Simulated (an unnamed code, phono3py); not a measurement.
# CaO (Lime, Fm-3m): lattice thermal conductivity, part 2 of 4

Wanted: κ(T), lifetimes and mean free paths for CaO (Lime).

Experimental results on record:
- thermal conductivity 27 W/m/K near room temperature (given in “Combining the AFLOW GIBBS and Elastic Libraries to efficiently and robustly screen thermo-mechanical properties of solids”, 2017, arXiv:1611.05714)
- thermal conductivity 27 W/m/K near room temperature (given in “Predicting the lattice thermal conductivity of solids by solving the Boltzmann transport equation: AFLOW - AAPL an automated, accurate and efficient framework”, 2017, arXiv:1611.05481)

unnamed code; DFT LDA, scalar-relativistic, plane waves, PAW.

So far. Step 2 (Probe on a coarse mesh): The start is under -7.4 GPa at this level and looks like an insulator or semiconductor on this mesh. Step 4 (Relaxing to small residual forces and stress): The residual pressure is -0.0084 GPa, small enough for phonons. The relaxed cell has a = 4.708 Å (conventional setting).

## 6. Third-order constants on small settings

A small supercell and a short cutoff cost little, and show how far such settings carry.

input.yaml

```yaml
crystal:
  lattice:
    - [0.0, 2.3539509344, 2.3539509344]
    - [2.3539509344, 0.0, 2.3539509344]
    - [2.3539509344, 2.3539509344, 0.0]
  atoms:
    - { symbol: Ca, position: [0.0, 0.0, 0.0] }
    - { symbol: O, position: [0.5, 0.5, 0.5] }
kpoints:
  mp_grid: { grid: [6, 6, 6] }
hamiltonian:
  xc: lda
scf:
  occupations: { method: fixed }
output:
  eigenvalues: true
phonons:
  method: fd
  dielectric: true
  supercell: [2, 2, 2]
  temperatures: { t_max: 1000, t_step: 50 }
  qpath:
    path:
      - [[0.0, 0.0, 0.0], [0.5, 0.0, 0.5], [0.625, 0.25, 0.625]]
      - [[0.375, 0.375, 0.75], [0.0, 0.0, 0.0], [0.5, 0.5, 0.5], [0.5, 0.25, 0.75], [0.5, 0.0, 0.5]]
    npoints: 10
  third_order: { supercell: [2, 2, 2], pair_cutoff: 2.504 }
  lattice_thermal_conductivity:
    qmesh: [13, 13, 13]
    temperatures: [100.0, 150.0, 200.0, 300.0, 400.0, 500.0, 600.0, 800.0]
    isotope_mass_variance:
      - { species: Ca, variance: 0.0002976 }
      - { species: O, variance: 3.359e-05 }
```

Command:

```console
$ dft run input.yaml --threads 4 --pin off --max-ram 16384MiB --backend cpu --events-out ev --progress --plain --runs-dir out
```

Numbers of over 12 decimals in the logs are rounded to 6 here.

Output:

```text
Warning: phonons.dielectric: true without phonons.rigid_motions: the static dielectric tensor ε⁰ will be withheld (ε∞, Z* and the rows of modes are given); for a crystal or a slab, whose only rigid motions are the translations, set phonons.rigid_motions: translations
Warning: phonons.third_order: as it is cut ahead of every solve, the batch solves 33 displaced supercells where 26 would do. It runs under 12 of the 384 operations that the crystal's space group holds on the batch's supercell: the batch's rule counts something of the run as laid on the whole of a grid (at basis.xc_grid: 1 a core's charge, or its kinetic-energy density under a functional that reads it; or a nonlocal correlation kernel at every level), which only an operation that permutes or reverses the grid's axes can carry. The force constants lose no accuracy. For the smaller batch, where no nonlocal correlation is read, try basis.xc_grid above 1; [rest of the remark cut]
[...]
Crystal: 16 atoms, lattice volume = 208.695 Å³
Basis set: ecut = 420 eV, 4015 PW (Γ)
Bands: 80, of which v1, the nominal top of the filled ones, is band 64 counted from 1 (63 counted from 0)
Symmetry: 384 space group operations
k-points: 4 of 27
[...]
SCF iter   1: F=—  HF=-18653.117483 eV  |F-HF|=—  |Δ(HF+E_count)|=         —  Δρ=1.17e-8  dr2=1.98e-13  ethr=1.00e-12  ⟨swp⟩=3.0  Hψ=792  notcnv=0  defer=3
[...]
SCF iter   2: F=-18653.117483 eV  HF=-18653.117483 eV  |F-HF|=3.64e-12  |Δ(HF+E_count)|=  3.64e-12  Δρ=4.88e-9  dr2=2.57e-14  ethr=1.00e-12  ⟨swp⟩=5.2  Hψ=542  notcnv=0
SCF 1 converged in 2 iterations: F = -18653.117483 eV  dr2 = 2.57e-14
[...]
Crystal: 2 atoms, lattice volume = 26.087 Å³
Basis set: ecut = 420 eV, 531 PW (Γ), exchange–correlation on 48×48×48 points (8 copies of the dense FFT grid, shifted against one another)
Bands: 12, of which v1, the nominal top of the filled ones, is band 8 counted from 1 (7 counted from 0)
Symmetry: 48 space group operations
k-points: 30 of 216 (irreducible under 8 space group operations, time reversal used)
[...]
SCF iter   3: F=-2331.639686 eV  HF=-2331.639686 eV  |F-HF|=4.68e-11  |Δ(HF+E_count)|=  9.19e-11  Δρ=8.58e-7  dr2=7.52e-11  ethr=1.00e-12  ⟨swp⟩=3.0  Hψ=1754  notcnv=0
SCF 2 converged in 3 iterations: F = -2331.639686 eV  dr2 = 7.52e-11
[...]
NSCF: frozen V_eff on 2 k-points
DFPT response loops at Γ: preconditioner auto → none (the input reference at scf.mixing.eps_inf says where Resta's filter doesn't serve); β = 0.50; Broyden in place of MSR1
Symmetry: 8 space group operations
k-points: 6 of 27 (time reversal used)
[...]
SCF iter   8: F=-18653.117453 eV  HF=-18653.117453 eV  |F-HF|=3.64e-12  |Δ(HF+E_count)|=  1.09e-11  Δρ=3.42e-8  dr2=1.67e-12  ethr=1.00e-12  ⟨swp⟩=4.0  Hψ=1842  notcnv=0
SCF 3 converged in 8 iterations: F = -18653.117453 eV  dr2 = 1.67e-12
Symmetry: 4 space group operations
k-points: 8 of 27 (time reversal used)
[...]
SCF iter   7: F=-18653.117461 eV  HF=-18653.117461 eV  |F-HF|=3.64e-12  |Δ(HF+E_count)|=  1.09e-11  Δρ=3.58e-8  dr2=1.87e-12  ethr=1.00e-12  ⟨swp⟩=4.2  Hψ=2214  notcnv=0
SCF 4 converged in 7 iterations: F = -18653.117461 eV  dr2 = 1.87e-12
[...]
Symmetry: 12 space group operations
k-points: 6 of 27
[...]
SCF iter   2: F=-18653.117483 eV  HF=-18653.117483 eV  |F-HF|=1.71e-10  |Δ(HF+E_count)|=   1.11e-8  Δρ=3.30e-7  dr2=1.85e-10  ethr=1.00e-12  ⟨swp⟩=4.7  Hψ=1559  notcnv=0
SCF 5 converged in 2 iterations: F = -18653.117483 eV  dr2 = 1.85e-10
[...]
Symmetry: 6 space group operations
[...]
SCF iter   8: F=-18653.113175 eV  HF=-18653.113175 eV  |F-HF|=7.28e-11  |Δ(HF+E_count)|=   1.09e-9  Δρ=5.26e-7  dr2=4.33e-10  ethr=1.00e-12  ⟨swp⟩=2.3  Hψ=1487  notcnv=0
SCF 6 converged in 8 iterations: F = -18653.113175 eV  dr2 = 4.33e-10
Symmetry: 2 space group operations
k-points: 10 of 27 (time reversal used)
[...]
SCF iter   8: F=-18653.103869 eV  HF=-18653.103869 eV  |F-HF|=8.00e-11  |Δ(HF+E_count)|=   2.60e-9  Δρ=7.59e-7  dr2=8.02e-10  ethr=1.00e-12  ⟨swp⟩=3.0  Hψ=2885  notcnv=0
SCF 7 converged in 8 iterations: F = -18653.103869 eV  dr2 = 8.02e-10
[...]
SCF iter   8: F=-18653.113842 eV  HF=-18653.113842 eV  |F-HF|=5.82e-11  |Δ(HF+E_count)|=  8.84e-10  Δρ=4.79e-7  dr2=3.58e-10  ethr=1.00e-12  ⟨swp⟩=2.4  Hψ=2503  notcnv=0
SCF 8 converged in 8 iterations: F = -18653.113842 eV  dr2 = 3.58e-10
Symmetry: 1 space group operations
k-points: 14 of 27 (time reversal used)
[...]
SCF iter   9: F=-18653.110230 eV  HF=-18653.110230 eV  |F-HF|=7.28e-11  |Δ(HF+E_count)|=  2.15e-10  Δρ=2.51e-7  dr2=1.10e-10  ethr=1.00e-12  ⟨swp⟩=4.1  Hψ=3188  notcnv=0
SCF 9 converged in 9 iterations: F = -18653.110230 eV  dr2 = 1.10e-10
[...]
SCF 10 converged in 8 iterations: F = -18653.110273 eV  dr2 = 7.81e-10
[...]
SCF 11 converged in 9 iterations: F = -18653.109325 eV  dr2 = 7.71e-11
[...]
SCF 12 converged in 9 iterations: F = -18653.109595 eV  dr2 = 9.14e-11
[...]
SCF 13 converged in 8 iterations: F = -18653.110359 eV  dr2 = 4.37e-10
[...]
SCF 14 converged in 9 iterations: F = -18653.110232 eV  dr2 = 1.16e-10
[...]
SCF 15 converged in 9 iterations: F = -18653.109602 eV  dr2 = 1.11e-10
[...]
SCF 16 converged in 9 iterations: F = -18653.109685 eV  dr2 = 9.50e-11
[...]
SCF 17 converged in 8 iterations: F = -18653.114227 eV  dr2 = 5.45e-11
[...]
SCF 18 converged in 8 iterations: F = -18653.107190 eV  dr2 = 2.35e-10
[...]
SCF 19 converged in 8 iterations: F = -18653.114731 eV  dr2 = 4.64e-11
[...]
SCF 20 converged in 8 iterations: F = -18653.110230 eV  dr2 = 4.37e-10
[...]
SCF 21 converged in 8 iterations: F = -18653.109597 eV  dr2 = 4.35e-10
[...]
SCF 22 converged in 9 iterations: F = -18653.110370 eV  dr2 = 5.71e-11
[...]
SCF 30 converged in 8 iterations: F = -18653.107190 eV  dr2 = 2.35e-10
[...]
SCF iter   8: F=-18653.109599 eV  HF=-18653.109599 eV  |F-HF|=6.55e-11  |Δ(HF+E_count)|=  1.31e-10  Δρ=5.46e-7  dr2=4.50e-10  ethr=1.00e-12  ⟨swp⟩=2.9  Hψ=3617  notcnv=0
SCF 31 converged in 8 iterations: F = -18653.109599 eV  dr2 = 4.50e-10
[...]
SCF iter   8: F=-18653.110233 eV  HF=-18653.110233 eV  |F-HF|=9.09e-11  |Δ(HF+E_count)|=  1.09e-11  Δρ=5.45e-7  dr2=4.15e-10  ethr=1.00e-12  ⟨swp⟩=2.7  Hψ=3582  notcnv=0
SCF 32 converged in 8 iterations: F = -18653.110233 eV  dr2 = 4.15e-10
[...]
SCF iter   8: F=-18653.109317 eV  HF=-18653.109317 eV  |F-HF|=1.02e-10  |Δ(HF+E_count)|=  1.35e-10  Δρ=5.31e-7  dr2=3.98e-10  ethr=1.00e-12  ⟨swp⟩=2.6  Hψ=2506  notcnv=0
SCF 33 converged in 8 iterations: F = -18653.109317 eV  dr2 = 3.98e-10
[...]
SCF iter   8: F=-18653.110262 eV  HF=-18653.110262 eV  |F-HF|=2.15e-10  |Δ(HF+E_count)|=   1.74e-9  Δρ=7.05e-7  dr2=7.84e-10  ethr=1.00e-12  ⟨swp⟩=2.8  Hψ=2643  notcnv=0
SCF 34 converged in 8 iterations: F = -18653.110262 eV  dr2 = 7.84e-10
[...]
SCF iter   8: F=-18653.109693 eV  HF=-18653.109693 eV  |F-HF|=9.09e-11  |Δ(HF+E_count)|=  2.51e-10  Δρ=5.24e-7  dr2=3.95e-10  ethr=1.00e-12  ⟨swp⟩=2.8  Hψ=2544  notcnv=0
SCF 35 converged in 8 iterations: F = -18653.109693 eV  dr2 = 3.95e-10
[...]
SCF iter   9: F=-18653.110370 eV  HF=-18653.110370 eV  |F-HF|=2.91e-11  |Δ(HF+E_count)|=  7.28e-12  Δρ=1.84e-7  dr2=5.93e-11  ethr=1.00e-12  ⟨swp⟩=4.0  Hψ=2243  notcnv=0
SCF 36 converged in 9 iterations: F = -18653.110370 eV  dr2 = 5.93e-11
[...]
SCF iter   8: F=-18653.109597 eV  HF=-18653.109597 eV  |F-HF|=5.09e-11  |Δ(HF+E_count)|=  2.55e-11  Δρ=5.30e-7  dr2=4.18e-10  ethr=1.00e-12  ⟨swp⟩=2.6  Hψ=3468  notcnv=0
SCF 37 converged in 8 iterations: F = -18653.109597 eV  dr2 = 4.18e-10
[...]
SCF iter   8: F=-18653.110230 eV  HF=-18653.110230 eV  |F-HF|=8.37e-11  |Δ(HF+E_count)|=  4.73e-11  Δρ=5.44e-7  dr2=4.19e-10  ethr=1.00e-12  ⟨swp⟩=2.6  Hψ=3489  notcnv=0
SCF 38 converged in 8 iterations: F = -18653.110230 eV  dr2 = 4.19e-10
SCF converged after 2 iterations
Free energy (F): -18653.117483 eV
[...]
Internal energy: -18653.117483 eV  (E = F + TS)
E sigma→0 (E₀):  -18653.117483 eV
Fermi energy:    7.995231 eV
[...]
--- Band table (eV) ---
  k-point 0: bands = [... 60 lower, 7.6382, 7.9952, 7.9952, 7.9952, 11.4453, 11.4453, 11.4453, 13.0831, ... 12 higher]
  k-point 1: bands = [... 60 lower, 7.3778, 7.3778, 7.5989, 7.5989, 12.3819, 12.3819, 12.3819, 14.1188, ... 12 higher]
  k-point 2: bands = [... 60 lower, 7.6381, 7.6381, 7.7991, 7.7991, 11.9763, 12.9724, 12.9724, 13.3228, ... 12 higher]
  k-point 3: bands = [... 60 lower, 7.2242, 7.3978, 7.3978, 7.5065, 13.2524, 13.2524, 13.3793, 13.3793, ... 12 higher]
--- Phonons: 2 displaced members + reference (amplitude 0.0025 Å, Σ member SCF iterations 15) ---
  symmetry images taken by strict's conditions (phonons.symmetry_images: auto; settled by a core's charge or kinetic-energy density on sites where symmetry forbids the force that would show it, while other sites can bear one)
  ASR residual: 1.457e-4 → 0.000e0 eV/Å²; symmetrization residual: 6.644e-5 eV/Å²
  largest component of a force at the reference: 1.8e-23 eV/Å
  ASR residual per site (eV/Å²): 1.46e-4 1.45e-4
  Γ frequencies (cm⁻¹): 0.00 0.00 0.00 290.10 290.10 290.10
  Unit cell's response to a homogeneous field, on a k mesh of 6×6×6: 1 representative field direction (Σ response iterations 7)
  ε∞ (high-frequency dielectric tensor):
        3.870108     0.000000    -0.000000
        0.000000     3.870108    -0.000000
       -0.000000    -0.000000     3.870108
  ε⁰ (static dielectric tensor): not given — the deck does not say what the cell's rigid motions are, and on a molecule in a box or a wire the rigid rotations would enter the sum over the modes at Γ. For a crystal or a slab, whose only rigid motions are the translations, set phonons.rigid_motions: translations.
  Born effective charges Z* (e; rows j = field, columns β = displacement):
    site 0:
         2.37507    0.00000   -0.00000
         0.00000    2.37507    0.00000
         0.00000   -0.00000    2.37507
    site 1:
        -2.37507   -0.00000    0.00000
        -0.00000   -2.37507   -0.00000
         0.00000    0.00000   -2.37507
  Z* charge neutrality: 1.214e-5 e pre-enforcement
  k-mesh period / interband length: 20.0 Å / 1.28 Å = 15.66 at k = (0.0000, 0.0000, 0.0000), direct gap 5.088 eV — 14 or more, which is no proof of convergence
  optical modes at Γ without the LO–TO term, one row a degenerate level:
      ω (cm⁻¹)  modes    IR ((D/Å)²/amu)
        290.10      3            34.1447
  optical modes at Γ + LO–TO along q̂ = [1.0000, 0.0000, 0.0000]:
      ω (cm⁻¹)  modes    IR ((D/Å)²/amu)
        290.10      2            22.7631
        569.74      1            11.3816
  optical modes at Γ + LO–TO along q̂ = [0.0000, 1.0000, 0.0000]:
      ω (cm⁻¹)  modes    IR ((D/Å)²/amu)
        290.10      2            22.7631
        569.74      1            11.3816
  optical modes at Γ + LO–TO along q̂ = [0.0000, 0.0000, 1.0000]:
      ω (cm⁻¹)  modes    IR ((D/Å)²/amu)
        290.10      2            22.7631
        569.74      1            11.3816
  density of states and harmonic sums: on the 24×24×24 q-mesh, interpolated from the force constants of a 2×2×2 supercell (with the dipole–dipole term)
  largest difference from the sums on the solved wave vectors: F 4.09e-2 eV, S 7.36e-5 and C_V 3.19e-5 eV/K
  zero-point energy: 0.111553 eV/cell   skipped modes (ω ≤ 0): 3   left out of the sums: 3.62e-5 of the cell's modes: C_V's classical limit lies that fraction below 3 k_B per atom; for a crystal, a wire or a layer, F and S can be off by more, and a phonons.interpolated_qmesh denser along its periods is the remedy for the sampling
--- Third-order force constants: 33 member SCFs in a 2×2×2 supercell (pair cutoff 2.504 Å, amplitude 0.03 Å, SCF threshold 1.00e-9 eV, Σ member SCF iterations 272) ---
[...]
38 force-constant blocks with the first atom in the home cell, fitted with 6 parameters over 4 symmetry orbits; no atom triplet left out
  sum-rule residual: 1.177e0 → 4.163e-17 eV/Å³; symmetrization residual: 1.381e-2 eV/Å³; largest sum-rule correction relative to its orbit: 4.651e-2, on the orbit of the block of home site 0 with site 1 of cell (-1, -1, 0) and site 0 of cell (0, 0, 0), whose norm before the correction was 1.551e1 eV/Å³
--- Lattice thermal conductivity: 13×13×13 mesh (84 irreducible points), tetrahedron method ---
  three-phonon and isotope scattering only; four-phonon, boundary and, in a metal, phonon-electron scattering are left out
  each conductivity is what the modes' populations carry and what the coherences between them add
  conductivity (a third of the tensor's trace), W/(m K), in the relaxation-time approximation and from the full solution:
       T (K)   relaxation time   full solution  iterations             ending  least Ritz value
      100.00          672.6582        675.3664           6          converged          6.908e-1
      150.00          390.0485        391.2691           7          converged          6.675e-1
      200.00          271.8332        272.5852           7          converged          6.544e-1
      300.00          171.9390        172.3681           7          converged          6.425e-1
      400.00          127.2639        127.5740           7          converged          6.371e-1
      500.00          101.5518        101.7995           7          converged          6.341e-1
      600.00           84.7003         84.9087           7          converged          6.322e-1
      800.00           63.8100         63.9704           7          converged          6.297e-1
```

Wall time 2.2 min (4 threads of Arm Neoverse V1, shared host); peak memory 0.71 GiB.

This step gave:

```
Γ frequencies                              : 0, 0, 0, 290.1, 290.1, 290.1 cm⁻¹ (negative: imaginary)
lowest frequency on the path               : 0 cm⁻¹
zero-point energy                          : 0.1116 eV/cell
point group                                : m-3m
highest frequency                          : 569.7 cm⁻¹
Debye temperature from the second moment   : 584 K
κ at 300 K (relaxation time)               : 171.9 W/m/K
κ at 300 K (full solution)                 : 172.4 W/m/K
dipole term                                : run
mean free path at half of κ                : 23100 nm
share of κ above the three lowest branches : 0.024
third-order blocks                         : 38
periodic aliases dropped                   : 0
largest relative sum-rule correction       : 0.04651
displaced cells, third order               : 33
```

W/m/K. Kappa, by row:

```csv
T (K),RTA xx,RTA yy,RTA zz,full xx,full yy,full zz,coherence part xx,coherence part yy,coherence part zz,ending,iterations,least Ritz value
100,672.7,672.7,672.7,675.4,675.4,675.4,0.03612,0.03612,0.03612,converged,6,0.691
150,390,390,390,391.3,391.3,391.3,0.07741,0.07741,0.07741,converged,7,0.667
200,271.8,271.8,271.8,272.6,272.6,272.6,0.1029,0.1029,0.1029,converged,7,0.654
300,171.9,171.9,171.9,172.4,172.4,172.4,0.1361,0.1361,0.1361,converged,7,0.642
400,127.3,127.3,127.3,127.6,127.6,127.6,0.1618,0.1618,0.1618,converged,7,0.637
500,101.6,101.6,101.6,101.8,101.8,101.8,0.1838,0.1838,0.1838,converged,7,0.634
600,84.7,84.7,84.7,84.91,84.91,84.91,0.2035,0.2035,0.2035,converged,7,0.632
800,63.81,63.81,63.81,63.97,63.97,63.97,0.2375,0.2375,0.2375,converged,7,0.63
```

This rung gives 172 W/(m K) at 300 K by relaxation time, but with 16 atoms, 1 neighbour distance inside the cutoff and a 13×13×13 mesh it is a test, not the conductivity of the crystal.

(Part 2 of 4 ends here.)

[Logs are printed without paths, hosts, clocks, repeated set-up lines and the standing remarks that a program may print on its own settings, such as how far it seeks lower states.]

[Hosts, paths, dates, database ids (printed as entryN), source tags and the programs' standing remarks are cut or masked in the printed files.]

[A step with changed settings may run another functional than the one named; its input shows which.]
